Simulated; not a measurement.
## WSeS (model structure): second-harmonic generation and kin

How strongly does WSeS (model structure) double the frequency of light? The structure is a model built here, which may or may not match a known phase.

Program: an electronic-structure code. Level of theory: DFT, PBE, plane-wave PAW, default files, scalar-relativistic, independent-particle optical response without local fields. Results are calculated unless marked as measured.

Report form: the programs' logs are mostly left out.

### Step 1. The structure

The cell holds 3 atoms: 1 W, 1 Se and 1 S. Cell: a = 3.299 Å, b = 3.299 Å, c = 30.264 Å, α = 90.0°, β = 90.0°, γ = 120.0°. The S of the upper face replaced by Se in a single layer of WS2. Vacuum lies along c. The height across the vacuum is the one that the program set for its solve, not the one typed.

### Step 2. Relaxation

Spectra hang on bond lengths, so the cell is first brought to its minimum.

This step: DFT, PBE, plane-wave PAW, default files, scalar-relativistic, relaxation.

Input file input.yaml:

```yaml
crystal:
  lattice:
    - [3.2990472, 0.0, 0.0]
    - [-1.6495236, 2.85705868, 0.0]
    - [0.0, 0.0, 19.11892362]
  atoms:
    - { symbol: W, position: [0.66666667, 0.33333333, 0.5] }
    - { symbol: Se, position: [0.0, 0.0, 0.58452647] }
    - { symbol: S, position: [0.0, 0.0, 0.41547353] }
  periodic: [true, true, false]
kpoints:
  mp_grid: { grid: [9, 9, 1] }
scf:
  occupations: { method: fermi_dirac, width: 0.05 }
hamiltonian:
  xc: pbe
  pseudopotentials: { kind: paw }
output:
  forces: true
  stress: true
relax:
  f_tol: 0.02
  max_steps: 50
  cell: {}
```

On the command line:

```console
> dft run input.yaml --threads 4 --pin off --max-ram 8192MiB --backend cpu --events-out ev --progress --plain --runs-dir out
```

The job ended after 12 s (4 threads of Intel Xeon Platinum 8375C at 2.90GHz (Ice Lake), shared host; peak memory 0.65 GiB).

With the open boundary the program solves in a cell lengthened to 30.3 Å along the normal; volumes below are of that cell.

Relaxation path:

| step | energy less that of the first step (eV) | largest force component (eV/Å) | volume (Å³) |
| --- | --- | --- | --- |
| 1 | 0.0000 | 2.4922 | 285.26 |
| 2 | -0.0762 | 1.6429 | 274.92 |
| 3 | -0.1278 | 0.0886 | 278.02 |
| 4 | -0.1284 | 0.0272 | 277.38 |
| 5 | -0.1284 | 0.0081 | 277.14 |
| 6* | -0.1281 | 0.0080 | 277.14 |

Relaxation steps marked * repeat the geometry before them on a plane-wave basis chosen anew for their cell, so energy and pressure can jump there.

The run keeps the 6 symmetry operations that it works with, so distortions that break them were not tested.

| cell as run | before | after | change |
| --- | --- | --- | --- |
| a (Å) | 3.299 | 3.252 | -1.4 % |
| b (Å) | 3.299 | 3.252 | -1.4 % |

The atoms that moved most (Å, along periodic axes as changes of fractional coordinates times the final cell, across vacuum about the mean position):

| atom | dx | dy | dz | length |
| --- | --- | --- | --- | --- |
| W1 | 0.000 | 0.000 | -0.059 | 0.059 |
| Se2 | 0.000 | 0.000 | 0.039 | 0.039 |
| S3 | 0.000 | 0.000 | 0.020 | 0.020 |

Final coordinates:

```
W Se S
1.0
     3.25175    0.00000    0.00000
    -1.62587    2.81609    0.00000
     0.00000    0.00000   30.26422
W Se S
1 1 1
Direct
  0.66667 0.33333 0.31393
  0.00000 0.00000 0.37054
  0.00000 0.00000 0.26313
```

The relaxation ends with a largest force component of 0.0080 eV/Å.

### Step 3. Ground state and bands

The self-consistent density comes first; it also tells whether there is a gap, which decides the occupations and the need for a Drude term.

This step: DFT, PBE, plane-wave PAW, default files, scalar-relativistic, ground state.

Input file input.yaml:

```yaml
crystal:
  lattice:
    - [3.2517451307, 0.0, 0.0]
    - [-1.6258725654, 2.8160938898, 0.0]
    - [0.0, 0.0, 30.2642204952]
  atoms:
    - { symbol: W, position: [0.6666666667, 0.3333333333, 0.3139329017] }
    - { symbol: Se, position: [0.0, 0.0, 0.3705404012] }
    - { symbol: S, position: [0.0, 0.0, 0.2631270305] }
  periodic: [true, true, false]
kpoints:
  mp_grid: { grid: [9, 9, 1] }
  band_path:
    path:
      - [0.0, 0.0, 0.0]
      - [0.5, 0.0, 0.0]
      - [0.33333333, 0.33333333, 0.0]
      - [0.0, 0.0, 0.0]
    npoints: 20
scf:
  occupations: { method: fermi_dirac, width: 0.05 }
  n_extra_bands: 7
hamiltonian:
  xc: pbe
  pseudopotentials: { kind: paw }
output:
  forces: true
  stress: true
  populations: true
  write_bands: true
  write_density: true
  write_potential: true
  elf: true
  volumetric_format: npy
```

It took 7.5 s on 4 threads; peak memory 0.74 GiB.

Read-outs, printed or worked out from the files:

```
free energy                  : -16758.0182 eV
Fermi energy                 : -4.570 eV
gap by band count            : 1.700 eV
electrons                    : 36
symmetry operations          : 6
gap on the path              : 1.700 eV
least direct gap on the path : 1.700 eV
```

There is a gap, 1.70 eV on the path. The cell is left with forces up to 0.01 eV/Å after its relaxation.

### Step 4. Spectrum

With the density converged, the vertical transitions are summed over the zone.

This step: DFT, PBE, plane-wave PAW, default files, scalar-relativistic, independent-particle optical response without local fields.

input.yaml, the sections that differ from step 3:

```yaml
kpoints:
  mp_grid: { grid: [9, 9, 1] }
scf:
  occupations: { method: fixed }
output:
  optics:
    e_range: [0, 20]
    de: 0.05
    sigma: 0.15
    nscf_kmesh: { grid: [18, 18, 1] }
    bands: { spectra_wanted_up_to: 20 }
# crystal, hamiltonian: as in step 3
```

It took 56 s on 4 threads; peak memory 1.7 GiB.

This step gave:

```
static polarisability along x                         : 7.150 Å
onset (0.5 % absorbance, or the direct gap if higher) : 1.700 eV
strongest absorbance peak                             : 4.035 eV
peak absorbance                                       : 19.90 %
least direct gap on the mesh                          : 1.700 eV
bands summed                                          : 101
spectra valid up to                                   : 27.84 eV
program's estimate of the k-sum error in Im epsilon   : 0.07 %
electrons in the f-sum                                : 23.48
```

The absorbance of the free sheet, E ∥ x or y has structure finer than the step of the table below, so its rows give means over 0.5 eV, whole bins alone (the curve runs from 0 to 20 eV). Peaks (eV: height): 3.05: 18.8, 4.05: 19.9, 5.35: 17.4, 6.40: 17.9, 7.00: 16.6, 8.20: 11.0, 10.85: 14.7.

The absorbance of the free sheet, E ∥ x or y by photon energy; means over each step:

photon energy (eV), absorbance of the free sheet, E ∥ x or y (%) and a bar:
```
      1.0        0.0 
      1.5        0.6 #
      2.0        4.2 #######
      2.5       11.8 ###################
      3.0       17.3 ############################
      3.5       15.1 #########################
      4.0       18.3 ##############################
      4.5       16.5 ###########################
      5.0       14.0 #######################
      5.5       16.5 ###########################
      6.0       15.2 #########################
      6.5       16.2 ###########################
      7.0       14.7 ########################
      7.5        8.9 ###############
      8.0       10.4 #################
      8.5        9.2 ###############
      9.0        9.9 ################
      9.5       11.5 ###################
     10.0       12.2 ####################
     10.5       13.2 ######################
     11.0       13.8 #######################
     11.5       11.7 ###################
     12.0       10.5 #################
     12.5       10.8 ##################
     13.0        9.5 ################
     13.5        7.8 #############
     14.0        7.8 #############
     14.5        7.4 ############
     15.0        6.3 ##########
     15.5        6.2 ##########
     16.0        5.6 #########
     16.5        4.6 ########
     17.0        4.6 ########
     17.5        3.7 ######
     18.0        3.1 #####
     18.5        2.4 ####
     19.0        2.1 ####
     19.5        2.1 ###
```

### Step 5. Second-order susceptibility

The static χ(2) follows from first-order wave functions by the 2n+1 theorem, local fields included.

This step: DFT, PBE, plane-wave PAW, default files, scalar-relativistic, static second-order response by perturbation theory.

input.yaml, as its differences from that of step 4:

```diff
@@ -17,8 +17,3 @@
   pseudopotentials: { kind: paw }
-output:
-  optics:
-    e_range: [0, 20]
-    de: 0.05
-    sigma: 0.15
-    nscf_kmesh: { grid: [18, 18, 1] }
-    bands: { spectra_wanted_up_to: 20 }
+dielectric:
+  raman: true
```

The job ended after 10 min (4 threads; peak memory 2.8 GiB; 36 min of CPU time).

Numbers from this step:

| Property | Result |
| --- | --- |
| largest chi(2) component at low energy | 17.26 nm pm/V |

Static second-order susceptibility; symmetry ties some of these components together, cell value times cell height. Chi2, by row:

| component | χ(2) (nm·pm/V) |
| --- | --- |
| xxy | 17.26 |
| xxz | -1.41 |
| yyy | -17.26 |
| yyz | -1.41 |
| zzz | -0.09 |

### Step 6. Outcome

| Item | Value |
| --- | --- |
| gap on the path | 1.70 eV |
| least direct gap on the path | 1.70 eV |
| static polarisability along x | 7.15 Å |
| onset (0.5 % absorbance, or the direct gap if higher) | 1.70 eV |
| strongest absorbance peak | 4.04 eV |
| peak absorbance | 19.9 % |
| largest chi(2) component at low energy (second-order susceptibility) | 17.3 nm pm/V |

The largest component at low energy is 17.3 nm pm/V. In the base spectrum excitons and phonon-assisted transitions are missing, and so are local fields; PBE gaps are as a rule too small, which pulls the onset down and the polarisability up. In the base run ε includes the program's bounded estimate of what the bands above those summed add. Spin-orbit coupling is left out although heavy atoms are present. In the base run the cell is 30.3 Å high, and the in-plane polarisability is (ε − 1) times that height over 4π; a run in another cell uses its own height.

[Logs are printed without paths, hosts, clocks, repeated set-up lines and the standing remarks that a program may print on its own settings, such as how far it seeks lower states.]

[Hosts, paths, dates, database ids (printed as entryN), source tags and the programs' standing remarks are cut or masked in the printed files.]
